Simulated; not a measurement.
# Monolayer GdBr: surface electronic structure, part 3 of 4

Wanted: the bands by layer, the work function or ionisation potential, and valence spectra of monolayer GdBr.

DFT, PBEsol+U, plane-wave PAW, default files, scalar-relativistic (the session's first sound run).

So far: The starting structure; The crystal that the slab is cut from; Relaxing the atoms; Layer-resolved bands, DOS and potential.

In doubt: too few empty bands were carried (step 4), so the values of those runs are not to be relied on.

### Step 4. Layer-resolved bands, DOS and potential (continued)

The planar mean, electrostatic potential oscillates, so the rows of the table below give means over windows of 1 Å about each position, cut where the curve ends. Its maxima inside the range that stand out by 2 % of the span (Å: eV): 8.4: -2.81, 10.8: 0.740, 13.3: -2.81. Its minima: 7.5: -10.6, 9.4: -12.5, 12.3: -12.5, 14.2: -10.6.

From the Fermi level. The planar mean, electrostatic potential by z; means over each step:

z (Å), planar mean, electrostatic potential (eV) and a bar from the least value:
```
        0        4.4 ##############################
        1        4.4 ##############################
        2        4.4 ##############################
        3        4.4 ##############################
        4        4.4 ##############################
        5        4.4 ##############################
        6        3.8 #############################
        7       -4.8 ###########
        8       -6.4 ########
        9       -9.2 ##
       10       -7.1 ######
       11       -0.6 ####################
       12      -10.1 
       13       -6.4 ########
       14       -8.4 ###
       15       -0.7 ###################
       16        4.2 ##############################
       17        4.4 ##############################
       18        4.4 ##############################
       19        4.4 ##############################
       20        4.4 ##############################
       21        4.4 ##############################
```

Shapes are the site's partial DOS without matrix elements, which overweights lines from ligand s bands. Intensity against emission energy less the core level's binding energy, zero at the Fermi level; read off at these points; values in % of the unpolarised maximum:

| emission energy less the core level's binding energy (eV) | Br K-beta valence | Br K-beta valence, E along x | Br K-beta valence, E along y | Br K-beta valence, E along z | Br L3-N1 |
| --- | --- | --- | --- | --- | --- |
| -25.0 | 0.641 | 0.615 | 0.615 | 0.693 | 0.502 |
| -24.0 | 0.847 | 0.796 | 0.796 | 0.950 | 0.813 |
| -23.0 | 1.03 | 0.970 | 0.970 | 1.15 | 1.20 |
| -22.0 | 1.10 | 1.04 | 1.04 | 1.23 | 1.37 |
| -21.0 | 1.28 | 1.21 | 1.21 | 1.42 | 2.60 |
| -20.0 | 1.23 | 1.20 | 1.20 | 1.29 | 2.53 |
| -19.0 | 1.15 | 1.14 | 1.14 | 1.18 | 3.73 |
| -18.0 | 1.22 | 1.22 | 1.22 | 1.23 | 7.87 |
| -17.0 | 1.39 | 1.40 | 1.40 | 1.38 | 26.5 |
| -16.0 | 1.63 | 1.65 | 1.65 | 1.60 | 98.4 |
| -15.0 | 1.89 | 1.89 | 1.89 | 1.87 | 34.2 |
| -14.0 | 2.24 | 2.24 | 2.24 | 2.25 | 9.13 |
| -13.0 | 2.76 | 2.75 | 2.75 | 2.78 | 4.03 |
| -12.0 | 3.51 | 3.50 | 3.50 | 3.54 | 2.26 |
| -11.0 | 4.64 | 4.62 | 4.62 | 4.68 | 1.46 |
| -10.0 | 6.43 | 6.40 | 6.40 | 6.49 | 1.04 |
| -9.0 | 9.50 | 9.46 | 9.46 | 9.58 | 0.865 |
| -8.0 | 15.1 | 15.1 | 15.1 | 15.1 | 0.737 |
| -7.0 | 27.1 | 27.2 | 27.2 | 26.8 | 0.653 |
| -6.0 | 54.4 | 54.1 | 54.1 | 54.8 | 0.979 |
| -5.0 | 91.3 | 85.6 | 85.6 | 103 | 2.38 |
| -4.6 | 99.0 | 92.2 | 92.2 | 112 | 2.80 |
| -4.4 | 99.9 | 94.1 | 94.1 | 112 | 2.72 |
| -4.2 | 98.9 | 95.0 | 95.0 | 107 | 2.44 |
| -4.0 | 96.1 | 94.8 | 94.8 | 98.7 | 2.03 |
| -3.0 | 64.9 | 71.1 | 71.1 | 52.4 | 0.749 |
| -2.0 | 36.0 | 38.6 | 38.6 | 30.8 | 0.655 |
| -1.0 | 22.2 | 22.3 | 22.3 | 21.9 | 0.781 |
| 0.0 | 13.9 | 13.6 | 13.6 | 14.4 | 0.502 |
| 1.0 | 8.62 | 8.50 | 8.50 | 8.78 | 0.235 |

Window up to -1.4 eV. Shell moments, by row:

| element | shell | occupied states an atom | centre of occupied part (eV) | rms width of occupied part (eV) | centre up to the window's top (eV) | rms width up to the window's top (eV) |
| --- | --- | --- | --- | --- | --- | --- |
| Br | 4s | 1.821 | -15.58 | 2.403 | -15.65 | 2.166 |
| Br | 4p | 5.26 | -4.346 | 1.734 | -4.459 | 1.638 |
| Gd | 6s | 0.6594 | -5.289 | 5.872 | -6.855 | 6.082 |
| Gd | 5p | 5.859 | -21.98 | 1.23 | -21.98 | 1.23 |
| Gd | 6p* | 0.2023 | -5.557 | 5.825 | -7.864 | 5.78 |
| Gd | 5d | 2.183 | -3.341 | 4.687 | -6.285 | 5.444 |
| Gd | 4f | 7.014 | -8.473 | 0.3857 | -8.478 | 0.3263 |

The spectra weight each projected shell by its atomic cross section (Dirac–Hartree–Slater) and angular factor, for linear light with the analyser at 0° from the polarisation. Broadening, on top of any smearing of the DOS itself: a Gaussian of 0.35 eV and a Lorentzian of 0.1 eV plus 0 times the binding energy (full widths), Fermi edge at 300 K. Each atom is damped by exp[−depth/(λ cos θ)], θ = 75° from the normal, λ from the universal curve. Curves are cut 10 eV under the photon energy, above any shell that the free atom's threshold puts out of reach, or at the lower edge of the window: 11.2 eV at 21.2 eV, 25.4 eV at 40.8 eV, 25.4 eV at 1486.7 eV, 25.4 eV at 5414.7 eV and 25.4 eV at 9251.7 eV. A star in tables and legends marks shells that hold the states left over by the projection (0.4 % of the filled ones), a stand-in for orbitals that the files don't project on. Dipole terms alone, which is rough above 3 keV; no background, satellites or final-state effects.

How the area divides among the shells (%):

| shell | 21.2 eV | 40.8 eV | 1486.7 eV | 5414.7 eV | 9251.7 eV |
| --- | --- | --- | --- | --- | --- |
| Br 4s | 0.0 | 4.0 | 8.2 | 14.8 | 17.5 |
| Br 4p | 84.7 | 32.7 | 14.3 | 10.8 | 7.7 |
| Gd 5p | 0.0 | 44.9 | 31.3 | 64.0 | 69.2 |
| Gd 5d | 13.5 | 7.8 | 4.2 | 3.2 | 2.0 |
| Gd 4f | 1.7 | 10.4 | 41.6 | 6.2 | 2.2 |

Regions along c: top from 12.5 to 18.2 Å, middle from 9.2 to 12.5 Å. The top region's edge passes close to a layer, so the weights are only a guide.

States with weight above 0.08 nearest the zero at K of the zone, within the window kept, -5.7 to -1.1 eV (levels that the program groups as degenerate share a row):

| E (eV) | weight, total | weight, top | weight, middle | spin |
| --- | --- | --- | --- | --- |
| -5.14 | 1.00 | 0.47 | 0.06 | up |
| -5.07 | 1.00 | 0.48 | 0.05 | up |
| -5.03 | 1.00 | 0.48 | 0.04 | down |
| -4.98 | 1.00 | 0.48 | 0.03 | down |
| -4.87 | 2.00 | 0.96 | 0.09 | up |
| -4.74 | 2.00 | 0.97 | 0.07 | down |
| -4.37 | 2.00 | 0.90 | 0.19 | up |
| -4.23 | 2.00 | 0.93 | 0.14 | down |

States with weight above 0.08 nearest the zero at Γ of the zone, within the window kept, -5.7 to -1.1 eV (levels that the program groups as degenerate share a row):

| E (eV) | weight, total | weight, top | weight, middle | spin |
| --- | --- | --- | --- | --- |
| -5.25 | 1.00 | 0.40 | 0.21 | down |
| -5.24 | 1.00 | 0.41 | 0.18 | up |
| -4.98 | 1.00 | 0.44 | 0.11 | down |
| -3.11 | 2.00 | 0.93 | 0.14 | up |
| -3.07 | 2.00 | 0.96 | 0.08 | down |
| -3.06 | 2.00 | 0.94 | 0.11 | up |
| -3.06 | 2.00 | 0.97 | 0.06 | down |
| -2.28 | 1.00 | 0.21 | 0.59 | up |
| -1.51 | 1.00 | 0.16 | 0.68 | down |
| -1.21 | 1.00 | 0.21 | 0.57 | up |

States with weight above 0.08 nearest the zero at M of the zone, within the window kept, -5.7 to -1.1 eV (levels that the program groups as degenerate share a row):

| E (eV) | weight, total | weight, top | weight, middle | spin |
| --- | --- | --- | --- | --- |
| -4.57 | 1.00 | 0.43 | 0.14 | up |
| -4.49 | 1.00 | 0.44 | 0.12 | up |
| -4.39 | 1.00 | 0.45 | 0.10 | down |
| -4.33 | 1.00 | 0.46 | 0.08 | down |
| -3.67 | 1.00 | 0.47 | 0.05 | up |
| -3.61 | 1.00 | 0.48 | 0.03 | down |
| -3.61 | 1.00 | 0.48 | 0.04 | up |
| -3.58 | 1.00 | 0.49 | 0.03 | down |
| -1.36 | 1.00 | 0.17 | 0.65 | up |
| -1.24 | 1.00 | 0.17 | 0.66 | up |

The largest force component on a free atom is 0.059 eV/Å, a little over the usual target of 0.03 eV/Å. At the Fermi level the DOS is 1.76 states/eV a cell, and on the broadened curves Gd 5d holds 55 % of the total there.

### Step 5. With spin–orbit coupling

This step: DFT, PBEsol+U, plane-wave PAW, default files, with spin-orbit coupling.

Spin–orbit coupling splits and shifts levels of heavy atoms, so the bands are solved again with spinors.

The input, input.yaml:

```yaml
crystal:
  lattice:
    - [3.7136286707, 3.0e-10, 0.0]
    - [-1.8568143356, 3.2160967689, 0.0]
    - [0.0, 0.0, 21.685979128]
  atoms:
    - { symbol: Br, position: [0.6666666667, 0.3333333333, 0.6552486163] }
    - { symbol: Gd, position: [0.3333333333, 0.6666666667, 0.5650025549], spin: 7.0, spin_axis: [0, 0, 1] }
    - { symbol: Gd, position: [0.6666666667, 0.3333333333, 0.4349974451], spin: 7.0, spin_axis: [0, 0, 1] }
    - { symbol: Br, position: [0.3333333333, 0.6666666667, 0.3447513837] }
magnetization:
  noncollinear: true
  spin_orbit: true
kpoints:
  mp_grid: { grid: [12, 12, 1] }
  band_path:
    path:
      - [0.3333333333333, 0.3333333333333, 0.0]
      - [0.0, 0.0, 0.0]
      - [0.5, 0.0, 0.0]
      - [0.3333333333333, 0.3333333333333, 0.0]
    npoints: 20
scf:
  occupations: { method: fermi_dirac, width: 0.05 }
  n_extra_bands: 16
hamiltonian:
  xc: pbesol
  pseudopotentials: { kind: paw_fr }
  hubbard: [{ species: Gd, l: f, u_eff: 6 }]
output:
  forces: true
  write_potential: true
  volumetric_format: []
  fatbands: true
```

The run is started by

```console
dft run input.yaml --threads 4 --pin off --max-ram 8192MiB --backend cpu --events-out ev --progress --plain --runs-dir out
```

Numbers of over 12 decimals in the logs are rounded to 6 here.

The log of the run:

```text
[...]
Crystal: 4 atoms, lattice volume = 259.004 Å³
Basis set: ecut = 420 eV, 5089 PW (Γ), exchange–correlation on 50×50×300 points (8 copies of the dense FFT grid, shifted against one another)
Bands: 66, of which v1, the nominal top of the filled ones, is band 50 counted from 1 (49 counted from 0)
Symmetry: 6 space group operations + 6 with time reversal
[...]
k-points: 19 of 144 (time reversal used)
Projection manifold: j_resolved (fully-relativistic pseudo-atomic orbitals)
[...]
Starting moments: Σ|m| = 14 μB on 2 of 4 sites
[...]
SCF iter   1: F=—  HF=-23949.329507 eV  |F-HF|=—  |Δ(HF+E_count)|=         —  Δρ=2.71e-1  dr2=3.57e0  dr2_m=4.34e1  ethr=3.10e-3  |M|=1.60e1 ∫|m|=1.62e1 μB  |m|>n=1.4e-1 m-floor=1.4e-1 τ_xc=7.2e-15 mc-row=1.4e-1  β_m=1.00  ⟨swp⟩=10.1  Hψ=7608  notcnv=0  defer=12
[...]
SCF iter  12: F=—  HF=-23953.997996 eV  |F-HF|=—  |Δ(HF+E_count)|=   1.31e-2  Δρ=1.18e-3  dr2=2.36e-7  dr2_m=8.37e-4  ethr=1.01e-9  |M|=1.56e1 ∫|m|=1.57e1 μB  |m|>n=3.1e-1 m-floor=3.1e-1 τ_xc=5.3e-3 mc-row=3.1e-1 uncertified=33702  β_m=0.30  ⟨swp⟩=5.6  Hψ=4656  notcnv=0  defer=107
[...]
spin-set hold released at iteration 12 (site moments contracting): the magnetisation degrees of freedom join the quasi-Newton model from the next iteration; the mixer history was flushed
SCF iter  13: F=—  HF=-23954.004800 eV  |F-HF|=—  |Δ(HF+E_count)|=   6.80e-3  Δρ=9.70e-4  dr2=3.35e-7  dr2_m=5.68e-4  ethr=4.73e-10  |M|=1.56e1 ∫|m|=1.57e1 μB  |m|>n=2.9e-1 m-floor=2.9e-1 τ_xc=5.3e-3 mc-row=2.9e-1 uncertified=35942  β_m=0.64  ⟨swp⟩=5.7  Hψ=4325  notcnv=0  defer=107
[...]
SCF iter  21: F=-23954.012978 eV  HF=-23954.012978 eV  |F-HF|=1.91e-8  |Δ(HF+E_count)|=   2.58e-7  Δρ=2.65e-6  dr2=3.30e-8  dr2_m=1.91e-9  ethr=1.01e-10  |M|=1.56e1 ∫|m|=1.56e1 μB  |m|>n=0.0e0 m-floor=0.0e0 τ_xc=5.4e-3 mc-row=0.0e0 uncertified=922  ⟨swp⟩=16.3  Hψ=11604  notcnv=0
SCF 1 converged in 21 iterations: F = -23954.012978 eV  dr2 = 3.30e-8
[...]
SCF converged after 21 iterations
Magnetization: |M| = 15.5557 μB,  M = (+0.0000, -0.0000, +15.5557) μB
Absolute magnetization: 15.6457 μB (∫|m|, with the PAW one-centre terms)
  site 0: m = (-0.0000, -0.0000, -0.0108) μB, |m| = 0.0108 μB  (R = 1.20 Å)
  site 1: m = (+0.0000, -0.0000, +7.2380) μB, |m| = 7.2380 μB  (R = 1.20 Å)
  site 2: m = (+0.0000, -0.0000, +7.2380) μB, |m| = 7.2380 μB  (R = 1.20 Å)
  site 3: m = (-0.0000, +0.0000, -0.0108) μB, |m| = 0.0108 μB  (R = 1.20 Å)
Free energy (F): -23954.012978 eV
[...]
Internal energy: -23953.996056 eV  (E = F + TS)
E sigma→0 (E₀):  -23954.004517 eV
Entropy (-TS):   -0.016922 eV (-4.230 meV/atom)
Fermi energy:    1.979210 eV
[...]
--- Hubbard shell moments (per corrected site; Tr N, ν in electrons; μ in μ_B) ---
  shell 0: Tr N=7.0098  μ_S=(+0.0000, +0.0000, +6.9383)  μ_L=(-0.0000, -0.0000, +0.0239)  μ=(+0.0000, +0.0000, +6.9622)  ν=0.2134 along (+0.000, -0.000, +1.000)
[...]
--- Forces (eV/Å), atoms counted from 1 ---
  atom   1  Br     0.00000000    -0.00000000     0.04968862
  atom   2  Gd     0.00000000    -0.00000000     0.06056899
  atom   3  Gd    -0.00000000     0.00000000    -0.06056899
  atom   4  Br    -0.00000000     0.00000000    -0.04968862
  max |Σ_I F_I| component: 9.25e-18 eV/Å
--- Band table (eV; the first three rows and the last of 19) ---
  k-point 0: bands = [... 46 lower, -0.2694, 0.4843, 0.7810, 1.7117, 2.7524, 2.8921, 2.9848, 3.1790, ... 12 higher]
  k-point 1: bands = [... 46 lower, -0.1561, 0.5934, 0.8569, 1.8104, 2.6143, 2.7335, 2.9821, 3.2960, ... 12 higher]
  k-point 2: bands = [... 46 lower, -0.0484, 0.7688, 1.0365, 2.0596, 2.2529, 2.3445, 3.1418, 3.3735, ... 12 higher]
  k-point 18: bands = [... 46 lower, 0.9850, 1.1943, 1.3006, 1.8269, 2.6766, 2.7736, 3.0579, 3.2816, ... 12 higher]
Occupation matrices written to <dir>
```

Wall time 3.7 min (4 threads of Arm Neoverse V2, shared host); peak memory 2.9 GiB.

Numbers from this step:

```
free energy               : -23954.0130 eV
energy at zero smearing   : -23954.0045 eV
smearing term TS          : 0.01692 eV
Fermi energy              : 1.979 eV
magnetization             : 15.56 μB
absolute magnetization    : 15.65 μB
symmetry operations       : 6
work function, upper face : 4.393 eV
work function, lower face : 4.393 eV
```

Electronic bands along the path, in eV, zero at the Fermi level; # counts the bands kept:

| point | #9 | #10 | #11 | #12 | #13 | #14 | #15 | #16 |
| --- | --- | --- | --- | --- | --- | --- | --- | --- |
| K | -0.99 | -0.79 | -0.68 | -0.15 | 0.70 | 0.79 | 1.08 | 1.30 |
| halfway | -1.80 | -0.88 | -0.66 | -0.29 | 0.12 | 0.60 | 0.83 | 1.05 |
| Γ | -2.25 | -1.50 | -1.20 | -0.27 | 0.77 | 0.91 | 1.01 | 1.20 |
| halfway | -1.95 | -1.03 | -0.84 | -0.12 | 0.13 | 0.28 | 0.96 | 1.17 |
| M | -1.35 | -1.23 | -0.95 | -0.28 | -0.07 | 0.05 | 0.70 | 1.69 |
| halfway | -1.03 | -0.98 | -0.95 | -0.18 | 0.28 | 0.40 | 0.85 | 1.45 |
| K | -0.99 | -0.79 | -0.68 | -0.15 | 0.70 | 0.79 | 1.08 | 1.30 |

Side by side:

| quantity | this run | base run | difference |
| --- | --- | --- | --- |
| work function, upper face (eV) | 4.3926 | 4.4037 | -0.0111 |
| work function, lower face (eV) | 4.3926 | 4.4037 | -0.0111 |

Of the bands kept, 2 cross the Fermi level on this path (spinor bands, one electron each).

(Part 3 of 4 ends here.)

[Logs are printed without paths, hosts, clocks, repeated set-up lines and the standing remarks that a program may print on its own settings, such as how far it seeks lower states.]

[Hosts, paths, dates, database ids (printed as entryN), source tags and the programs' standing remarks are cut or masked in the printed files.]

[Maps of the electrostatic potential energy from the program leave out the sawtooth potential of an applied field or a dipole correction, so their vacuum need not be flat; work functions include it.]
